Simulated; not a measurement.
# Bands by layer and vacuum level of bilayer AlClO

Aim: the bands that angle-resolved photoemission would see on bilayer AlClO, and the vacuum level.

Calculated with an electronic-structure code; DFT, LDA, plane-wave PAW, default files, scalar-relativistic.

This is a report of a sequence of runs, with most program output left out.

### 1. The structure

Symmetry: Pmmn, No. 59, orthorhombic system. Conventional cell: a = 3.610 Å, b = 3.620 Å, c = 7.670 Å, α = 90.00°, β = 90.00°, γ = 90.00°. Nearest to Cl lie 2 Al at 2.52 Å. Al has 4 O at 1.81 to 2.06 Å and 2 Cl at 2.52 Å nearest. Nearest to O lie 4 Al at 1.81 to 2.06 Å. Farther neighbours and most contacts between anions are not listed.

### 2. The crystal that the slab is cut from

The crystal itself, as given and without relaxation, is the reference for what the surface changes.

File input.yaml:

```yaml
crystal:
  lattice:
    - [3.61, 0.0, 0.0]
    - [0.0, 3.62, 0.0]
    - [0.0, 0.0, 7.67]
  atoms:
    - { symbol: Cl, position: [0.0, 0.0, 0.7] }
    - { symbol: Cl, position: [0.5, 0.5, 0.3] }
    - { symbol: Al, position: [0.5, 0.0, 0.93] }
    - { symbol: Al, position: [0.0, 0.5, 0.07] }
    - { symbol: O, position: [0.0, 0.0, 0.06] }
    - { symbol: O, position: [0.5, 0.5, 0.94] }
kpoints:
  mp_grid: { grid: [8, 8, 4] }
scf:
  occupations: { method: fermi_dirac, width: 0.02 }
  n_extra_bands: 12
hamiltonian:
  xc: lda
  pseudopotentials: { kind: paw }
output:
  forces: true
  stress: true
  efg: { contact_densities: true }
  dos:
    projected: true
    de: 0.05
    e_range: [-30, 12]
    nscf_kmesh: { grid: [12, 12, 6] }
```

The run is started by

```sh
> dft run input.yaml --threads 4 --pin off --max-ram 8192MiB --backend cpu --events-out ev --progress --plain --runs-dir out
```

It took 6.7 s on 4 threads of AMD EPYC 7B13 (Zen 3), shared host; peak memory 0.55 GiB.

This step gave:

| Quantity | Value |
| --- | --- |
| free energy | -4232.1013 eV |
| Fermi energy | 4.635 eV |
| symmetry operations | 8 |
| pressure | -7.754 GPa |
| gap on the k-mesh | 3.288 eV |
| zero of energy | valence-band maximum |
| share of occupied states in no projected shell | 0.0078 of the occupied states in the window |

Recipe: projected DOS times atomic cross section and asymmetry factor (linear light, 0° from the polarisation), occupied states only, Fermi edge at 300 K, a Lorentzian width of 0.1 eV growing by 0 eV per eV of binding energy, and a resolution of 0.45 eV. Curves are cut 10 eV under the photon energy, above any shell that the free atom's threshold puts out of reach, or at the lower edge of the window: 11.2 eV at 21.2 eV, 21.6 eV at 100 eV, 21.6 eV at 1486.7 eV and 21.6 eV at 5950 eV. Matrix elements of the solid and inelastic losses aren't modelled, nor non-dipole terms, which matter above 3 keV.

How the area divides among the shells (%):

```tsv
shell	21.2 eV	100 eV	1486.7 eV	5950 eV
Cl 3s	0.0	9.4	40.5	63.8
Cl 3p	61.2	24.6	26.0	8.6
Al 3s	0.3	1.1	3.3	4.1
Al 3p	0.1	1.7	0.6	0.1
O 2s	0.0	16.3	26.9	22.9
O 2p	38.4	46.8	2.9	0.5
```

Cross sections used, in Mb an electron:

```tsv
shell	21.2 eV	100 eV	1486.7 eV	5950 eV
Cl 3s	-	0.13	0.0012	4.5e-5
Cl 3p	2.7	0.15	3.8e-4	4.0e-6
Al 3s	0.15	0.053	3.5e-4	1.0e-5
Al 3p	0.070	0.040	4.0e-5	3.1e-7
O 2s	-	0.26	9.4e-4	1.8e-5
O 2p	2.7	0.29	6.3e-5	3.1e-7
```

### 3. Relaxing the atoms

System of this step: AlClO. The cell holds 12 atoms: 4 Cl, 4 Al and 4 O. Cell: a = 3.610 Å, b = 3.620 Å, c = 27.272 Å, α = 90.0°, β = 90.0°, γ = 90.0°. It derives from AlClO. How the cell was made: sheets cut from a layered crystal; 2 sheets. Regions: L1, 1 atom (1 Cl); L2, 2 atoms (1 O and 1 Al); L3, 2 atoms (1 Al and 1 O); rest, 7 atoms (3 Cl, 2 Al and 2 O). Vacuum lies along c.

The cut or typed positions aren't at rest, and spectra shift with geometry, so the relaxation comes first. A dispersion term is on, which sets the spacing of the sheets. Its parameters are those fitted for PBE, a rough choice beside LDA, which binds strongly by itself.

File input.yaml:

```yaml
crystal:
  lattice:
    - [3.61, 0.0, 0.0]
    - [0.0, 3.62, 0.0]
    - [0.0, 0.0, 27.272]
  atoms:
    - { symbol: Cl, position: [0.5, 0.5, 0.724992666] }
    - { symbol: Al, position: [0.0, 0.5, 0.660307275] }
    - { symbol: O, position: [0.0, 0.0, 0.657494867] }
    - { symbol: O, position: [0.5, 0.5, 0.623745967] }
    - { symbol: Al, position: [0.5, 0.0, 0.620933558] }
    - { symbol: Cl, position: [0.0, 0.0, 0.556248167] }
    - { symbol: Cl, position: [0.5, 0.5, 0.443751833] }
    - { symbol: Al, position: [0.0, 0.5, 0.379066442] }
    - { symbol: O, position: [0.0, 0.0, 0.376254033] }
    - { symbol: O, position: [0.5, 0.5, 0.342505133] }
    - { symbol: Al, position: [0.5, 0.0, 0.339692725] }
    - { symbol: Cl, position: [0.0, 0.0, 0.275007334] }
kpoints:
  mp_grid: { grid: [6, 6, 1] }
scf:
  occupations: { method: fermi_dirac, width: 0.02 }
  n_extra_bands: 11
hamiltonian:
  xc: lda
  pseudopotentials: { kind: paw }
  dispersion: d3bj
output:
  forces: true
  write_potential: true
  volumetric_format: []
relax:
  f_tol: 0.03
  max_steps: 45
```

Elapsed: 24 s, on 4 threads; peak memory 0.83 GiB.

Relaxation path:

```tsv
step	energy less that of the first step (eV)	largest force component (eV/Å)
1	0.0000	2.6946
2	-0.9312	1.9206
3	-1.6861	0.4303
4	-1.7678	0.2218
5	-1.8255	0.0964
6	-1.8298	0.0834
7	-1.8331	0.0126
8	-1.8331	0.0126
```

The run keeps the 8 symmetry operations that it works with, so distortions that break them were not tested.

The atoms that moved most (Å):

```tsv
atom	dx	dy	dz	length
Al8	0.000	0.000	0.694	0.694
Al5	0.000	0.000	-0.694	0.694
O3	0.000	0.000	-0.492	0.492
O10	0.000	0.000	0.492	0.492
Cl7	0.000	0.000	0.470	0.470
Cl6	0.000	0.000	-0.470	0.470
Cl12	0.000	0.000	0.376	0.376
Cl1	0.000	0.000	-0.376	0.376
```

A gap read on the k-mesh alone can miss the band edges.

Numbers from this step:

| Item | Value |
| --- | --- |
| free energy | -8468.0658 eV |
| Fermi energy | 0.08075 eV |
| gap on the k-mesh | 4.069 eV |
| ionisation potential, upper face | 7.962 eV |
| upper vacuum level less the lowest empty level (Kohn–Sham affinity) | 3.893 eV |
| ionisation potential, lower face | 7.962 eV |

Moves this large partly reflect the lattice, which isn't this functional's own: the parent crystal stands at -7.8 GPa.

### 4. Bands by layer

This is the main run. States are solved along the surface zone's path and weighed by where they lie along the normal, since photoemission sees the top layers.

File input.yaml:

```yaml
crystal:
  lattice:
    - [3.61, 0.0, 0.0]
    - [0.0, 3.62, 0.0]
    - [0.0, 0.0, 27.272]
  atoms:
    - { symbol: Cl, position: [0.5, 0.5, 0.7112121132] }
    - { symbol: Al, position: [0.0, 0.5, 0.6542661722] }
    - { symbol: O, position: [0.0, 0.0, 0.6394621405] }
    - { symbol: O, position: [0.5, 0.5, 0.6102856158] }
    - { symbol: Al, position: [0.5, 0.0, 0.5954831023] }
    - { symbol: Cl, position: [0.0, 0.0, 0.539024555] }
    - { symbol: Cl, position: [0.5, 0.5, 0.460975445] }
    - { symbol: Al, position: [0.0, 0.5, 0.4045168977] }
    - { symbol: O, position: [0.0, 0.0, 0.3897143842] }
    - { symbol: O, position: [0.5, 0.5, 0.3605378595] }
    - { symbol: Al, position: [0.5, 0.0, 0.3457338278] }
    - { symbol: Cl, position: [0.0, 0.0, 0.2887878868] }
kpoints:
  mp_grid: { grid: [8, 8, 1] }
scf:
  occupations: { method: fermi_dirac, width: 0.02 }
  n_extra_bands: 12
hamiltonian:
  xc: lda
  pseudopotentials: { kind: paw }
output:
  forces: true
  write_potential: true
  volumetric_format: []
  efg: { contact_densities: true }
  dos:
    projected: true
    de: 0.05
    e_range: [-30, 12]
    method: { smearing: { sigma: 0.12, scheme: gaussian } }
  eigenstates:
    kpoints:
      - [0.5, 0.0, 0.0]
      - [0.45, 0.0, 0.0]
      - [0.4, 0.0, 0.0]
      - [0.35, 0.0, 0.0]
      - [0.3, 0.0, 0.0]
      - [0.25, 0.0, 0.0]
      # [... 28 more points ...]
      - [0.5, 0.125, 0.0]
      - [0.5, 0.0625, 0.0]
    e_range: [-8.0, 6.0]
    unfold:
      supercell_matrix: [[1, 0, 0], [0, 1, 0], [0, 0, 1]]
      layers:
        axis: 3
        edges: [0.142118, 0.375126, 0.413661, 0.586339, 0.624873, 0.857882]
```

Elapsed: 15 s, on 4 threads; peak memory 0.98 GiB; 55 s of CPU time.

This step gave:

* free energy: -8465.8660 eV
* Fermi energy: 0.08721 eV
* gap on the k-mesh: 4.075 eV
* share of occupied states in no projected shell: 0.0073 of the occupied states in the window
* ionisation potential, upper face: 7.968 eV
* ionisation potential, lower face: 7.968 eV

A(k,E), total over k along the path and E. Zero: valence-band maximum.

Values in eV⁻¹, 12 rows by 16 columns, each cell a mean:
```
3.2 2.6 2.8 0.5 0.7 0.5 2.2 3.6 3.6 0.9 0.1 0.2 0.2 0.3 1.9 3.3
0.1 0.1 0.9 3.1 2.4 3.2 2.1 0.3 0.2 0.1 0.0 0.1 0.1 0.1 0.1 0.1
0.0 0.0 0.1 0.4 1.5 0.6 0.1 0.1 0.1 0.0 0.0 0.0 0.0 0.0 0.0 0.0
0.0 0.0 0.0 0.1 0.1 0.1 0.1 0.0 0.0 0.0 0.0 0.0 0.0 0.0 0.0 0.0
0.1 0.1 0.1 0.1 0.1 0.1 0.1 0.1 0.1 0.1 0.0 0.0 0.0 0.0 0.1 0.1
0.2 0.2 0.2 0.2 0.2 0.2 0.2 0.1 0.1 0.1 0.1 0.1 0.1 0.1 0.1 0.2
5.6 5.4 4.8 4.6 4.3 3.0 2.3 2.5 2.3 2.3 2.3 1.5 1.1 1.4 3.6 5.5
2.8 3.7 4.5 5.6 5.9 7.0 6.9 6.6 6.1 3.9 4.5 6.2 6.6 6.3 4.4 2.8
3.0 2.3 2.5 3.1 3.8 5.0 5.6 3.8 4.5 8.6 5.8 3.9 3.8 4.1 3.7 3.4
0.5 2.6 4.2 3.9 3.2 1.4 1.5 5.7 5.7 2.5 4.9 6.7 5.9 3.6 3.6 1.0
8.5 5.7 3.4 2.9 3.4 4.5 4.2 0.8 0.8 2.0 1.8 1.0 1.7 3.5 3.2 6.8
2.5 3.4 3.6 2.9 2.2 1.2 1.0 2.4 2.4 0.4 0.1 0.1 0.1 0.2 2.8 3.6
```
Columns: k along the path (Å⁻¹) from 0 to 3.48 (not evenly spaced); rows upwards: E (eV) from -5.64 to 6.41.

A(k,E), top over k along the path and E. Zero: valence-band maximum.

Values in eV⁻¹, 12 rows by 16 columns, each cell a mean:
```
0.84 0.69 0.69 0.13 0.18 0.12 0.54 0.92 0.91 0.18 0.03 0.04 0.05 0.09 0.58 0.86
0.02 0.03 0.23 0.78 0.58 0.81 0.53 0.07 0.04 0.02 0.01 0.01 0.01 0.01 0.02 0.02
0.01 0.01 0.02 0.12 0.40 0.16 0.02 0.02 0.01 0.01 0.01 0.01 0.01 0.01 0.01 0.01
0.01 0.01 0.01 0.02 0.02 0.02 0.01 0.01 0.01 0.01 0.01 0.01 0.01 0.01 0.01 0.01
0.02 0.02 0.02 0.02 0.02 0.02 0.02 0.01 0.01 0.01 0.01 0.01 0.01 0.01 0.01 0.02
0.05 0.05 0.05 0.05 0.05 0.05 0.04 0.03 0.03 0.03 0.03 0.03 0.03 0.03 0.03 0.05
1.35 1.36 1.30 1.30 1.27 0.79 0.48 0.51 0.45 0.46 0.49 0.38 0.31 0.39 0.99 1.34
0.76 0.94 1.05 1.32 1.40 1.85 2.01 1.89 1.80 1.18 1.29 1.57 1.63 1.55 1.03 0.74
0.76 0.58 0.63 0.76 0.89 1.14 1.28 0.93 1.06 2.16 1.51 0.99 0.98 1.05 0.94 0.84
0.12 0.63 1.08 0.96 0.80 0.35 0.35 1.36 1.36 0.61 1.16 1.66 1.52 0.93 0.92 0.27
2.26 1.47 0.81 0.70 0.83 1.10 1.02 0.18 0.16 0.43 0.38 0.20 0.32 0.83 0.79 1.80
0.49 0.77 0.88 0.70 0.55 0.30 0.25 0.60 0.62 0.10 0.02 0.02 0.02 0.04 0.66 0.78
```
Columns: k along the path (Å⁻¹) from 0 to 3.48 (not evenly spaced); rows upwards: E (eV) from -5.64 to 6.41.

A(k,E), middle over k along the path and E. Zero: valence-band maximum.

Ten even steps from '0' (0.01 eV⁻¹) to '9' (4.54 eV⁻¹), each cell a mean:
```
3211110000000000000152000000000001233
0000111000000024555500000000000000000
0000001221002320000000000000000000000
0000000011221000000000000000000000000
0000000000110000000000000000000000000
0000000000000000000000000000000000000
0000000000000000000000000000000000000
0000000000000000000000000000000000000
0000000000000000000000000000000000000
0000000000000000000000000000000000000
0000000000000000000000000000000000000
1112334444433321110000000000000000001
9987643222222112333333444431112346999
1111233334556643211111111246777764211
1111111344334456778774334431110001111
2111122223334443333337532222222111122
0001112211100012110122452000001210000
0000111111110000134210014544432222100
0011111000000112110123333345553100110
3333321111122110000000000000001332113
3332110000000000000000000000000001243
0000000000000000001100000000000000100
```
Columns: k along the path (Å⁻¹) from 0 to 3.48 (not evenly spaced); rows upwards: E (eV) from -5.64 to 6.41.

Peaks of A(k,E) at the labelled points: for each region the eleven nearest the zero at most, each over 6 % of that point's highest, and the highest may be left out; weight and spread sum the levels within three half widths or 0.3 eV, so near peaks share levels. Peaks of the spectral function, the first 40 of 104 rows:

```tsv
point	weight on	E (eV)	A (1/eV)	weight near the peak	rms spread of levels (eV)
X	total	-4.88	9.074	4	0.145
X	total	-4.58	10.38	4	0.116
X	total	-4.22	25.2	8	0.062
X	total	-2.06	8.375	2	0
X	total	-1.7	8.367	2	0
X	total	-0.74	9.065	4	0.135
X	total	-0.46	11.27	8	0.203
X	total	-0.32	12.24	6	0.114
X	total	-0.2	10.93	6	0.114
X	total	6.2	10.17	4	0.066
X	total	6.3	10.23	4	0.066
X	top	-4.88	1.407	0.896	0.133
X	top	-4.58	3.077	1.285	0.116
X	top	-4.22	6.212	2.091	0.067
X	top	-2.06	1.94	0.459	0
X	top	-1.7	2.303	0.556	0
X	top	-0.74	2.577	1	0.133
X	top	-0.46	2.133	2	0.239
X	top	-0.18	4.133	1.407	0.127
X	top	6.18	3.494	1.011	0.051
X	middle	-4.88	3.948	1.178	0.113
X	middle	-4.6	1.437	1.619	0.23
X	middle	-4.34	2.666	1.206	0.129
X	middle	-4.26	2.789	0.986	0.062
X	middle	-2.06	2.292	0.553	0
X	middle	-1.7	1.778	0.414	0
X	middle	-0.72	2.309	1.247	0.129
X	middle	-0.32	8.657	2.775	0.064
X	middle	6.32	3.983	1.031	0.02
Γ	total	-3.06	5.04	3	0.127
Γ	total	-2.78	11.21	4	0.128
Γ	total	-2	5.905	2	0.069
Γ	total	-1.88	6.591	4	0.139
Γ	total	-1.68	9.361	4	0.158
Γ	total	-1.44	5.676	4	0.208
Γ	total	-1.18	5.781	4	0.214
Γ	total	-0.9	11.38	4	0.127
Γ	total	-0.6	5.841	5	0.242
Γ	total	-0.34	9.147	4	0.192
Γ	total	-0.04	8.677	3	0.136
```

The DOS has structure finer than the step of the table below, so its rows give means over 1 eV, whole bins alone (the curve runs from -20.1 to 8.38 eV). Peaks (eV: height): total -13.3: 17.9, -1.9: 15.4, -0.6: 14.5, 7.0: 9.05; Cl 3p -2.0: 7.01, -1.4: 7.28, -0.6: 10.1; O 2p -4.4: 3.97, -3.6: 4.17, -1.9: 7.55, -0.6: 4.07; Al 3p -13.3: 1.65, 7.0: 3.44, 7.6: 2.57, 8.2: 2.61; Al 3s -6.3: 0.910, 5.8: 1.30, 6.3: 2.73, 6.9: 2.16.

Table of DOS by E, zero at the valence-band maximum; means over each step; values in states/eV/cell:

```tsv
E (eV)	total	Cl 3p	O 2p	Al 3p	Al 3s	Cl 3s	O 2s
-19	0.00401	1.7e-5	0	4.2e-4	9.6e-4	4.5e-5	0.00255
-18	2.41	0.00752	0.00931	0.458	0.320	0.0142	1.60
-17	4.94	0.00544	0.0138	0.887	0.131	0.00849	3.87
-16	0.646	1.8e-4	8.4e-4	0.0367	0.00941	1.4e-4	0.595
-15	0	0	0	0	0	0	0
-14	1.70	0.00607	0.00877	0.229	0.0577	1.38	0.0175
-13	6.30	0.0244	0.0211	0.581	0.124	5.44	0.0968
-12	0	0	0	0	0	0	0
-11	0	0	0	0	0	0	0
-10	0	0	0	0	0	0	0
-9	0	0	0	0	0	0	0
-8	0	0	0	0	0	0	0
-7	0.930	0.0607	0.598	0.0245	0.238	0.00224	0.00376
-6	3.84	0.224	2.57	0.238	0.676	0.0487	0.0645
-5	3.56	0.546	2.12	0.460	0.257	0.0808	0.0741
-4	7.18	2.03	3.57	0.974	0.310	0.133	0.101
-3	6.23	2.48	2.78	0.666	0.109	0.0473	0.0791
-2	10.4	5.13	4.50	0.467	0.0812	0.0445	0.0555
-1	10.8	7.22	3.21	0.211	0.0193	0.0258	0.0325
0	5.02	3.77	1.16	0.0408	0.00474	0.00878	0.00475
1	0	0	0	0	0	0	0
2	0	0	0	0	0	0	0
3	0	0	0	0	0	0	0
4	0.114	0.0118	0.00260	0.00485	0.0640	0.00886	0.0153
5	1.28	0.121	0.0755	0.0825	0.665	0.0637	0.0950
6	3.56	0.410	0.296	0.563	1.54	0.140	0.203
7	6.19	0.605	0.419	2.25	1.46	0.121	0.350
```

This run's widths, added to any smearing of the DOS itself: Gaussian 0.15 eV, Lorentzian 0.05 eV plus 0.05 an eV of depth. Table of intensity by binding energy, zero at the valence-band maximum; values in % of the maximum within 13 eV:

```tsv
binding energy (eV)	21.2 eV	60 eV	100 eV	1486.7 eV	5414.7 eV
-1	0.999	1.02	1.10	0.982	0.427
0	35.1	27.4	32.1	32.2	10.7
1	72.5	65.8	74.6	59.8	19.5
2	86.1	95.5	93.6	61.6	20.6
3	43.7	51.7	49.8	32.1	11.8
4	37.8	50.3	45.4	28.7	12.7
5	17.9	27.7	23.3	13.4	6.95
6	18.4	31.1	25.0	13.1	7.69
7	5.05	8.46	6.90	4.23	2.64
8	0.816	1.45	1.32	1.60	1.23
9	0.405	0.886	0.906	1.78	1.52
10	0.255	0.824	0.940	2.58	2.35
11	0.179	1.11	1.38	4.75	4.51
12	-	2.58	3.37	13.2	12.9
13	-	18.6	24.5	102	102
14	-	8.10	11.0	50.3	50.3
15	-	2.74	3.80	12.9	11.2
16	-	5.87	8.56	21.7	14.1
17	-	16.4	24.1	57.4	34.4
18	-	9.28	13.5	32.4	19.8
19	-	2.30	3.32	8.15	5.16
20	-	0.900	1.28	3.22	2.12
```

Maxima picked by a test of local sharpness, so broad peaks and shoulders can be missing; peaks within 0.45 eV of a curve's cut are left out. Valence peaks, by row:

```tsv
photon energy (eV)	binding energy (eV)	height (% of the maximum within 13 eV)	main shell	its share (%)
21.2	5.691	20.85	O 2p	88.03
21.2	3.591	42.44	O 2p	58.48
21.2	2.991	43.79	O 2p	51.76
21.2	1.941	90.15	Cl 3p	52.56
21.2	1.391	78.48	Cl 3p	69.17
21.2	0.5908	100	Cl 3p	74.49
60	17.04	16.5	O 2s	91.09
60	13.29	25.91	Cl 3s	91.21
60	5.691	35.23	O 2p	91.24
60	4.291	51.82	O 2p	82.18
60	3.641	54.04	O 2p	80.52
60	2.941	52.02	O 2p	76.38
60	1.941	100	O 2p	75.04
60	0.6408	83.76	O 2p	52.68
100	17.04	24.21	O 2s	93.24
100	13.29	34.29	Cl 3s	91.94
100	5.691	28.29	O 2p	84.65
100	4.291	46.19	O 2p	68.63
100	3.641	49.54	O 2p	65.51
100	2.991	49.92	O 2p	59.01
100	1.941	97.99	O 2p	56.96
100	1.391	82.92	Cl 3p	60.34
100	0.6408	100	Cl 3p	66.08
1487	17.04	57.55	O 2s	94.04
1487	13.29	146.5	Cl 3s	96.69
1487	5.741	14.08	Al 3s	30.64
1487	4.291	29.08	Cl 3p	48.96
1487	3.641	31.32	Cl 3p	61.15
1487	3.041	32.17	Cl 3p	70.53
1487	1.891	64.41	Cl 3p	80.93
1487	1.391	64.09	Cl 3p	88.6
1487	0.5908	86.1	Cl 3p	92.17
5415	17.04	34.47	O 2s	91.74
5415	13.29	147	Cl 3s	98.07
5415	5.791	8.018	Al 3s	45.72
5415	4.341	13.92	Cl 3s	35.16
5415	3.041	11.8	Cl 3p	62.4
5415	1.891	21.5	Cl 3p	78.94
5415	1.391	21.04	Cl 3p	86.79
5415	0.5908	27.89	Cl 3p	91.98
```

The planar mean, electrostatic potential oscillates, so the rows of the table below give means over windows of 1 Å about each position, cut where the curve ends. Its maxima inside the range that stand out by 2 % of the span (Å: eV): 8.7: 0.914, 11.8: 0.774, 13.6: 6.06, 15.5: 0.774, 18.6: 0.914. Its minima: 8.0: -2.21, 10.2: -6.32, 12.5: -2.29, 14.8: -2.29, 17.0: -6.32, 19.3: -2.21.

From the valence-band maximum. Table of planar mean, electrostatic potential by z; means over each step:

```tsv
z (Å)	planar mean, electrostatic potential (eV)
0	7.97
1	7.97
2	7.97
3	7.97
4	7.97
5	7.96
6	7.87
7	5.25
8	-1.17
9	-0.609
10	-5.83
11	-3.36
12	-0.443
13	1.28
14	3.42
15	-1.08
16	-1.66
17	-6.07
18	-2.15
19	-0.752
20	3.02
21	7.72
22	7.96
23	7.97
24	7.97
25	7.97
26	7.97
27	7.97
```

The intensity has structure finer than the step of the table below, so its rows give means over 1 eV, whole bins alone (the curve runs from -20.1 to 1.38 eV). Peaks (eV: height): Cl K-beta -0.7: 99.8; Cl K-beta, E along x -1.7: 98.2; Cl K-beta, E along y -0.6: 158; Cl K-beta, E along z -0.6: 112; Cl L2,3 -13.3: 99.9.

Shapes are the site's partial DOS without matrix elements, which overweights lines from ligand s bands. Intensity against emission energy less the core level's binding energy, zero at the valence-band maximum; means over each step; 7 of 14 lines; values in % of the unpolarised maximum:

```tsv
emission energy less the core level's binding energy (eV)	Cl K-beta	Cl K-beta, E along x	Cl K-beta, E along y	Cl K-beta, E along z	Cl L2,3	Al K-beta	Al K-beta, E along x
-19	0.170	0.164	0.133	0.213	0.624	15.1	12.9
-18	0.224	0.204	0.151	0.317	1.02	44.2	38.6
-17	0.245	0.228	0.172	0.334	1.52	59.0	51.7
-16	0.246	0.244	0.197	0.298	2.70	25.9	22.6
-15	0.290	0.289	0.234	0.346	7.41	14.9	15.1
-14	0.424	0.383	0.308	0.583	43.4	33.8	39.7
-13	0.523	0.460	0.358	0.751	68.5	40.5	60.0
-12	0.479	0.503	0.378	0.556	11.3	11.3	16.5
-11	0.554	0.625	0.448	0.590	3.40	4.84	6.27
-10	0.707	0.830	0.558	0.734	1.64	3.31	3.91
-9	0.968	1.19	0.725	0.993	0.978	3.10	3.35
-8	1.49	1.97	1.01	1.48	0.670	4.04	3.93
-7	2.99	4.58	1.64	2.76	0.617	9.63	7.75
-6	5.98	8.56	2.67	6.72	1.23	28.2	19.8
-5	13.6	18.5	4.57	17.6	2.03	59.5	67.6
-4	29.0	43.0	12.1	32.0	2.74	97.6	114
-3	42.4	65.9	24.5	36.7	1.29	79.4	81.6
-2	71.5	88.6	62.2	63.7	1.10	56.3	48.3
-1	93.7	54.1	132	95.4	0.714	30.1	31.3
0	57.6	13.8	94.8	64.1	0.330	9.91	8.56
```

Sums over each group's atoms; left-over states aren't shared out by site. Site centres, by row:

```tsv
group	element	shell	occupied states	centre of occupied part (eV)	centre up to the window's top (eV)
layer 1	Cl	3s	1.81	-12.82	-11.73
layer 1	Cl	3p	5.379	-1.708	-1.202
layer 2	Al	3s	0.5843	-8.254	0.9337
layer 2	Al	3p	1.31	-8.643	-0.7158
layer 2	O	2s	1.65	-16.26	-13.51
layer 2	O	2p	5.14	-3.185	-2.722
layer 3	O	2s	1.649	-16.26	-13.51
layer 3	O	2p	5.139	-3.186	-2.721
layer 3	Al	3s	0.5849	-8.274	0.9206
layer 3	Al	3p	1.327	-8.673	-1.056
other layers	Cl	3s	5.427	-12.86	-11.81
other layers	Cl	3p	16.11	-1.798	-1.295
other layers	Al	3s	1.169	-8.264	0.9272
other layers	Al	3p	2.637	-8.658	-0.8837
other layers	O	2s	3.299	-16.26	-13.51
other layers	O	2p	10.28	-3.185	-2.721
```

[end of part 1 of 2]

[Logs are printed without paths, hosts, clocks, repeated set-up lines and the standing remarks that a program may print on its own settings, such as how far it seeks lower states.]

[Hosts, paths, dates, database ids (printed as entryN), source tags and the programs' standing remarks are cut or masked in the printed files.]

[Maps of the electrostatic potential energy from the program leave out the sawtooth potential of an applied field or a dipole correction, so their vacuum need not be flat; work functions include it.]
